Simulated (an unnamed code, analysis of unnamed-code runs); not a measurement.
# monolayer CdBr2 with V_Cd

We look for the structure, spin, formation energy and gap states of neutral V_Cd in monolayer CdBr2. Model: a cell of 27 host atoms with 1 Cd taken out.

Program: the unnamed code. Level of theory: plane-wave PAW DFT, PBEsol; supercells relaxed in a periodic cell with vacuum, the primitive cell and the final single points with the Coulomb interaction cut along the normal. Results are calculated unless marked as measured.

The database entry behind the starting cell has ideal inner coordinates that were not refined, so it need not match the best structure at ambient conditions.

## 1. The structure

The cell holds 26 atoms: 8 Cd and 18 Br. Its edges and angles: a = 11.894 Å, b = 11.894 Å, c = 33.000 Å, α = 90.0°, β = 90.0°, γ = 120.0°. It derives from CdBr2 (CdBr2 monolayer (from R-3m)), repeated 3×3×1. Vacuum lies along c. Nearest the centre at fractional (0.556, 0.444, 0.500): Br22 at 2.77 Å, Br12 at 2.77 Å, Br23 at 2.77 Å, Br13 at 2.77 Å, Br25 at 2.77 Å, Br14 at 2.77 Å, Cd21 at 3.96 Å, Cd10 at 3.96 Å.

Coordinates:

```xyz
26
Lattice="11.8943 0.0000 0.0000 -5.9471 10.3007 0.0000 0.0000 0.0000 33.0000" Properties=species:S:1:pos:R:3
Cd    1.9824    1.1445   16.5000
Br    0.0000    0.0000   14.9443
Br    0.0000    2.2891   18.0557
Cd    0.0000    4.5781   16.5000
Br   -1.9824    3.4336   14.9443
Br   -1.9824    5.7226   18.0557
Cd   -1.9824    8.0117   16.5000
Br   -3.9648    6.8672   14.9443
Br   -3.9648    9.1562   18.0557
Cd    5.9471    1.1445   16.5000
Br    3.9648    0.0000   14.9443
Br    3.9648    2.2891   18.0557
Br    1.9824    3.4336   14.9443
Br    1.9824    5.7226   18.0557
Cd    1.9824    8.0117   16.5000
Br    0.0000    6.8672   14.9443
Br    0.0000    9.1562   18.0557
Cd    9.9119    1.1445   16.5000
Br    7.9295    0.0000   14.9443
Br    7.9295    2.2891   18.0557
Cd    7.9295    4.5781   16.5000
Br    5.9471    3.4336   14.9443
Br    5.9471    5.7226   18.0557
Cd    5.9471    8.0117   16.5000
Br    3.9648    6.8672   14.9443
Br    3.9648    9.1562   18.0557
```

The cell's shortest repeat is 11.9 Å.

## 2. The perfect sheet

One layer is cut from the bulk crystal and relaxed, atoms and in-plane cell, with the Coulomb interaction cut along the normal so that the layer doesn't feel its images.

File cell/input.yaml:

```yaml
crystal:
  lattice:
    - [3.95, 0.0, 0.0]
    - [-1.975, 3.4208, 0.0]
    - [0.0, 0.0, 27.111667]
  atoms:
    - { symbol: Cd, position: [0.6666667, 0.3333333, 0.5] }
    - { symbol: Br, position: [0.0, 0.0, 0.4426139] }
    - { symbol: Br, position: [0.3333333, 0.6666667, 0.5573861] }
  periodic: [true, true, false]
basis:
  ecutwfc: 420
  xc_grid: 2
hamiltonian:
  xc: pbesol
kpoints:
  mp_grid: { grid: [10, 10, 1] }
scf:
  occupations: { method: fermi_dirac, width: 0.02 }
  max_iter: 80
relax:
  f_tol: 0.005
  max_steps: 60
  cell: {}
output:
  forces: true
checkpoint:
  write: "../cell.run"
  compress: false
  write_wavefunctions: false
  write_every: 100000
```

On the command line:

```console
$ dft run input.yaml --threads 4 --pin off --max-ram 9420MiB --backend cpu --events-out ev --progress --plain --runs-dir out
```

Numbers of over 12 decimals in the logs are rounded to 6 here.

Output:

```text
[... repeated set-up lines and file paths are left out, and long positions are rounded to six places ...]
Warning: crystal.periodic: the lattice vector that does not repeat stood 0.000° off the slab's normal, 27.112 Å along it as the deck builds it. [...]
crystal.periodic: the lattice vector that does not repeat stood 0.000° off the slab's normal, 27.112 Å along it as the deck builds it. [...]
Engine: dft, aarch64-unknown-linux-gnu
Pseudopotentials: kind: paw
Pseudopotential: Cd, paw, valence charge 20, recommended cutoff 420 eV (normal), Cd.paw
Pseudopotential: Br, paw, valence charge 7, recommended cutoff 420 eV (normal), Br.paw
Functional definition: PBEsol
  exchange = pbesol_x
  correlation = pbesol_c
Crystal: 3 atoms, lattice volume = 405.680 Å³
Basis set: ecut = 420 eV, 7973 PW (Γ), exchange–correlation on 54×54×432 points (8 copies of the dense FFT grid, shifted against one another)
Bands: 21, of which v1, the nominal top of the filled ones, is band 17 counted from 1 (16 counted from 0)
Symmetry: 12 space group operations
Space group: P-3m1 (ITA 164), of the structure as read, at distance tolerance 7.4e-5 Å
k-points: 14 of 100
Non-local potential: Cd, projectors of the file, l = 0: 3, l = 1: 2, l = 2: 2, l = 3: 1
Non-local potential: Br, projectors of the file, l = 0: 2, l = 1: 2, l = 2: 2
PAW form: soft (Blöchl's): semilocal exchange-correlation on the pseudo side does not see the compensation charge
PAW frozen core: Cd, regenerated for the run's functional, and the local potential with it (the file was generated under x = pbe(κ = 0.804, μ = 0.219515), c = pbe(β = 0.066725))
PAW frozen core: Br, regenerated for the run's functional, and the local potential with it (the file was generated under x = pbe(κ = 0.804, μ = 0.219515), c = pbe(β = 0.066725))
PAW one-centre angular grid: Cd, 590 points (default); XC on 64 Gauss nodes
PAW one-centre angular grid: Br, 110 points (default); XC on 64 Gauss nodes
Initial density: superposition of atomic densities (neutral atoms: chi_scale 0, normalization atom), corrected by the library's trained network
Initial wavefunctions: pseudopotential atomic-orbital guess
Functional: x = pbesol(κ = 0.804, μ = 0.123457), c = pbesol(β = 0.046)
SCF iter   1: F=—  HF=-13659.566726 eV  |F-HF|=—  |Δ(HF+E_count)|=         —  Δρ=1.60e-3  dr2=1.24e-2  ethr=1.77e-3  ⟨swp⟩=17.3  Hψ=2644  notcnv=0
preconditioner: auto → none  [insulator: Δε(μ)=3.322 eV  Ē_g=11.863 eV  σ=0.020 eV  W_gap=1.00  n_scr=16 (ndim 8)  ℏωp=9.4 eV  f_vac=0.773  D(μ)=0.00/eV (n_scr^D=0)  ε∞_Penn≈1.6]
SCF iter   2: F=—  HF=-13659.565074 eV  |F-HF|=—  |Δ(HF+E_count)|=   1.65e-3  Δρ=5.06e-4  dr2=1.03e-3  ethr=3.66e-5  ⟨swp⟩=4.0  Hψ=905  notcnv=0
[...]
relax step   1: F+E_penalty+E_count = -13659.56521438 eV  Δ(F+E_penalty+E_count) = +0.000e0 eV  max|allowed force component| = 4.354e-2 eV/Å  Δτ_max = 0.0000 Å  P = +0.260 N/m  Ω = 405.680 Å³  fix = [c, alpha, beta]  reactions: c +0.000 N/m  (6 SCF iters, dr2 threshold 1.00e-7 eV, accepted)
[...]
relax step   2: F+E_penalty+E_count = -13659.56560240 eV  Δ(F+E_penalty+E_count) = -3.880e-4 eV  max|allowed force component| = 3.828e-2 eV/Å  Δτ_max = 0.0108 Å  P = -0.002 N/m  Ω = 407.111 Å³  energy of the carried Pulay correction = -4.438e-5 eV  fix = [c, alpha, beta]  reactions: c -0.000 N/m  (5 SCF iters, dr2 threshold 1.19e-7 eV, accepted)
[...]
relax step   5: F+E_penalty+E_count = -13659.56607521 eV  Δ(F+E_penalty+E_count) = -9.642e-5 eV  max|allowed force component| = 1.616e-3 eV/Å  Δτ_max = 0.0000 Å  P = +0.016 N/m  Ω = 408.716 Å³  fix = [c, alpha, beta]  reactions: c +0.000 N/m  stress off target by 1.56e-2 N/m on what of the cell is left free  SCF on the basis re-selected at this cell (its energy is not comparable with the rows above)  (5 SCF iters)
basis re-selected at this cell: Δ(F+E_penalty+E_count) = -9.642e-5 eV, ΔP = -0.001 N/m vs the last step (what re-selecting the basis moved, of the pressure what is left beyond the Pulay correction that the steps carried, after the strain that the cell walked [...]
SCF converged after 5 iterations
Free energy (F): -13659.566075 eV
Harris-Foulkes:  -13659.566075 eV  (|F-HF|=5.53e-9)
Internal energy: -13659.566075 eV  (E = F + TS)
E sigma→0 (E₀):  -13659.566075 eV
Fermi energy:    -5.497022 eV
--- Per-component energies (eV) ---
  E_band       = -952.728184
  E_kinetic    = 770.937644
  E_local      = -51984.271514  (includes V_loc(G=0)·N_el)
  E_nonlocal   = 179.381536
  E_hartree    = 25536.896437
  E_xc         = -697.237571
  E_vxc        = -427.040586  (∫ρ·V_xc dr)
  E_paw        = -8421.268129  (= ΣΔE_a)
  E_vpaw       = -565.528465  (= ΣTr[D̂ρ^β])
  E_aug_tail   = 0.000012  (compensation charges beyond the density's cutoff)
  E_ewald      = 20955.469009
  E_core_change = 0.526500  (= ΣΔE_core)
  E_smearing   = -0.000000  (= −TS)
  E_closure    = 0.000000  (closes the sum)
  Σ components = -13659.566075   (vs F -13659.566075, Δ=0.00e0)
--- Forces (eV/Å), atoms counted from 1 ---
  atom   1  Cd     0.00000000     0.00000000     0.00000000
  atom   2  Br     0.00000000     0.00000000    -0.00161616
  atom   3  Br     0.00000000    -0.00000000     0.00161616
  max |Σ_I F_I| component: 3.70e-17 eV/Å
--- 2D stress c σ (N/m, compression-positive) ---
        0.015570      -0.000000      -0.000000
        0.000000       0.015570      -0.000000
       -0.000000      -0.000000       0.000000
  P = ½ c Tr σ = 0.0156 N/m
--- Relaxed structure (4 steps of the walk, 4 accepted, 1 SCFs on fresh bases) ---
  F+E_penalty+E_count = -13659.56607521 eV   max|allowed force component| = 1.616e-3 eV/Å   (the final SCF, on the basis selected at the relaxed cell)
  cell:  # Å, volume = 408.7161 Å³
    - [3.964753, 0, 0]
    - [-1.982376, 3.433577, 0]
    - [0, 0, 30.023331]
  atoms:
    - { symbol: Cd, position: [0.666667, 0.333333, 0.451510] }
    - { symbol: Br, position: [0, 0, 0.399695] }
    - { symbol: Br, position: [0.333333, 0.666667, 0.503325] }
```

It took 9.2 s on 4 threads of Arm Neoverse V1, shared host; peak memory 0.68 GiB.

The in-plane vectors went from 3.950 and 3.950 Å, as in the bulk, to 3.965 and 3.965 Å; the layer is 3.11 Å thick between its outer atoms.

## 3. Does the sheet stay flat and symmetric?

The defect-free supercell is relaxed from atoms displaced by 0.08 Å at random. A buckling or a charge-density wave of the sheet itself would otherwise be counted to the defect.

File pristine.relax/input.yaml:

```yaml
crystal:
  lattice:
    - [11.8942587933, 0.0, 0.0]
    - [-5.9471293966, 10.3007302742, 0.0]
    - [0.0, 0.0, 15.0]
  atoms:
    - { symbol: Cd, position: [0.2222222222, 0.1111111111, 0.5] }
    - { symbol: Br, position: [0.0, 0.0, 0.3962894353] }
    - { symbol: Br, position: [0.1111111111, 0.2222222222, 0.6037105647] }
    - { symbol: Cd, position: [0.2222222222, 0.4444444444, 0.5] }
[... 17 atom lines left out ...]
    - { symbol: Cd, position: [0.8888888889, 0.4444444444, 0.5] }
    - { symbol: Br, position: [0.6666666667, 0.3333333333, 0.3962894353] }
    - { symbol: Br, position: [0.7777777778, 0.5555555556, 0.6037105647] }
    - { symbol: Cd, position: [0.8888888889, 0.7777777778, 0.5] }
    - { symbol: Br, position: [0.6666666667, 0.6666666667, 0.3962894353] }
    - { symbol: Br, position: [0.7777777778, 0.8888888889, 0.6037105647] }
basis:
  ecutwfc: 420
  xc_grid: 2
hamiltonian:
  xc: pbesol
kpoints:
  mp_grid: { grid: [2, 2, 1] }
scf:
  occupations: { method: fermi_dirac, width: 0.01 }
  max_iter: 80
output:
  forces: true
relax:
  f_tol: 0.015
  max_steps: 100
  random_displacement: { amplitude: 0.08, seed: 7137 }
```

Output:

```text
[...]
Crystal: 27 atoms, lattice volume = 1837.793 Å³
Basis set: ecut = 420 eV, 35871 PW (Γ), exchange–correlation on 160×160×216 points (8 copies of the dense FFT grid, shifted against one another)
Bands: 184, of which v1, the nominal top of the filled ones, is band 153 counted from 1 (152 counted from 0)
Symmetry: 1 space group operations
k-points: 4
[...]
SCF iter   1: F=—  HF=-122935.745075 eV  |F-HF|=—  |Δ(HF+E_count)|=         —  Δρ=2.34e-3  dr2=1.12e-1  ethr=1.77e-3  ⟨swp⟩=9.2  Hψ=3532  notcnv=0  defer=49
[...]
SCF iter   6: F=-122935.727397 eV  HF=-122935.727397 eV  |F-HF|=1.21e-7  |Δ(HF+E_count)|=   7.77e-6  Δρ=5.65e-6  dr2=9.71e-7  ethr=1.84e-9  ⟨swp⟩=4.0  Hψ=2403  notcnv=0
SCF 1 converged in 6 iterations: F = -122935.727397 eV  dr2 = 9.71e-7
[...]
- { symbol: Cd, position: [0.221579, 0.444011, 0.501046] }
    - { symbol: Br, position: [-0.000942, 0.332398, 0.397618] }
    - { symbol: Br, position: [0.110709, 0.555101, 0.605118] }
    - { symbol: Cd, position: [0.221814, 0.777320, 0.501214] }
    - { symbol: Br, position: [-0.000424, 0.665290, 0.397331] }
    - { symbol: Br, position: [0.110151, 0.888263, 0.604155] }
    - { symbol: Cd, position: [0.554889, 0.110421, 0.500335] }
    - { symbol: Br, position: [0.332590, -0.001007, 0.396696] }
    - { symbol: Br, position: [0.443563, 0.221463, 0.603717] }
    - { symbol: Cd, position: [0.555179, 0.443691, 0.499775] }
[...]
- { symbol: Cd, position: [0.555117, 0.777301, 0.500825] }
[...]
- { symbol: Cd, position: [0.887637, 0.109948, 0.501233] }
[...]
- { symbol: Cd, position: [0.888218, 0.443324, 0.501659] }
    - { symbol: Br, position: [0.666662, 0.332690, 0.396657] }
    - { symbol: Br, position: [0.776836, 0.554719, 0.604345] }
    - { symbol: Cd, position: [0.888106, 0.776606, 0.499991] }
    - { symbol: Br, position: [0.665920, 0.666220, 0.396352] }
    - { symbol: Br, position: [0.777196, 0.887550, 0.604535] }
[key lines of the parts left out:]
SCF converged after 4 iterations
Free energy (F): -122936.089336 eV
Fermi energy:    -0.739406 eV
```

Run time: 76 s. Hardware: 4 threads; peak memory 5.3 GiB.

A first try of the k-points missed the dense mesh's energy by 30 meV an atom, so the mesh was refined. At a 2×2×1 Γ-centred mesh the symmetric supercell lies within 1 meV an atom of the primitive cell's dense mesh.

It returns to the energy of the symmetric cell, so the symmetric sheet is kept as the host.

## 4. Band edges against the vacuum level

With the interaction cut along the normal, the potential far from the sheet is the zero of energy, so band edges and defect states of different cells share one scale, as long as a cell has no dipole along the normal.

File host/input.yaml:

```yaml
crystal:
  lattice:
    - [3.9647529311, 0.0, 0.0]
    - [-1.9823764655, 3.4335767581, 0.0]
    - [0.0, 0.0, 33.0]
  atoms:
    - { symbol: Cd, position: [0.6666666667, 0.3333333333, 0.5] }
    - { symbol: Br, position: [0.0, 0.0, 0.4528588342] }
    - { symbol: Br, position: [0.3333333333, 0.6666666667, 0.5471411658] }
  periodic: [true, true, false]
basis:
  ecutwfc: 420
  xc_grid: 2
hamiltonian:
  xc: pbesol
kpoints:
  mp_grid: { grid: [6, 6, 1] }
  band_path: { path: [VBM, CBM], npoints: 1 }
scf:
  occupations: { method: fixed }
  max_iter: 80
output:
  forces: true
  eigenvalues: true
  write_potential: true
  volumetric_format: npy
```

Output:

```text
[...]
Crystal: 3 atoms, lattice volume = 449.238 Å³
Basis set: ecut = 420 eV, 8871 PW (Γ), exchange–correlation on 54×54×450 points (8 copies of the dense FFT grid, shifted against one another)
Bands: 21, of which v1, the nominal top of the filled ones, is band 17 counted from 1 (16 counted from 0)
Symmetry: 12 space group operations
[...]
k-points: 7 of 36
[...]
SCF iter   1: F=—  HF=-13659.567375 eV  |F-HF|=—  |Δ(HF+E_count)|=         —  Δρ=1.50e-3  dr2=1.21e-2  ethr=1.77e-3  ⟨swp⟩=8.7  Hψ=936  notcnv=0  defer=14
[...]
SCF iter   6: F=-13659.565558 eV  HF=-13659.565558 eV  |F-HF|=4.82e-8  |Δ(HF+E_count)|=   5.80e-8  Δρ=4.35e-6  dr2=7.43e-8  ethr=2.94e-10  ⟨swp⟩=33.0  Hψ=2065  notcnv=0
SCF 1 converged in 6 iterations: F = -13659.565558 eV  dr2 = 7.43e-8
[...]
NSCF: frozen V_eff on 7 k-points
[...]
SCF converged after 6 iterations
Free energy (F): -13659.565558 eV
[...]
Internal energy: -13659.565558 eV  (E = F + TS)
E sigma→0 (E₀):  -13659.565558 eV
Fermi energy:    -7.178553 eV
[...]
--- Forces (eV/Å), atoms counted from 1 ---
  atom   1  Cd     0.00000000    -0.00000000     0.00000000
  atom   2  Br    -0.00000000    -0.00000000    -0.00163363
  atom   3  Br     0.00000000     0.00000000     0.00163363
  max |Σ_I F_I| component: 1.85e-17 eV/Å
--- Band table (eV; the first three rows and the last of 7) ---
[...]
[... further k-points left out ...]
  ° read free of the cell's end (the report's vacuum.weakly_bound_levels)
```

It took 3.4 s on 4 threads; peak memory 0.65 GiB; 12 s of CPU time.

Reading the cycles: dr2 is the Hartree energy of the density residual (eV), the measure of convergence; HF is the Harris–Foulkes estimate of the energy, which meets the free energy F at convergence.

The band edges were searched for over the zone, on the density of this mesh. The valence top lies 7.18 eV and the conduction bottom 3.85 eV below the vacuum level: a gap of 3.33 eV.

(Part 1 of 2 ends here.)

[Logs are printed without paths, hosts, clocks, repeated set-up lines and the standing remarks that a program may print on its own settings, such as how far it seeks lower states.]

[Hosts, paths, dates, database ids (printed as entryN), source tags and the programs' standing remarks are cut or masked in the printed files.]

[Maps of the electrostatic potential energy from the unnamed code leave out the sawtooth potential of an applied field or a dipole correction, so their vacuum need not be flat.]
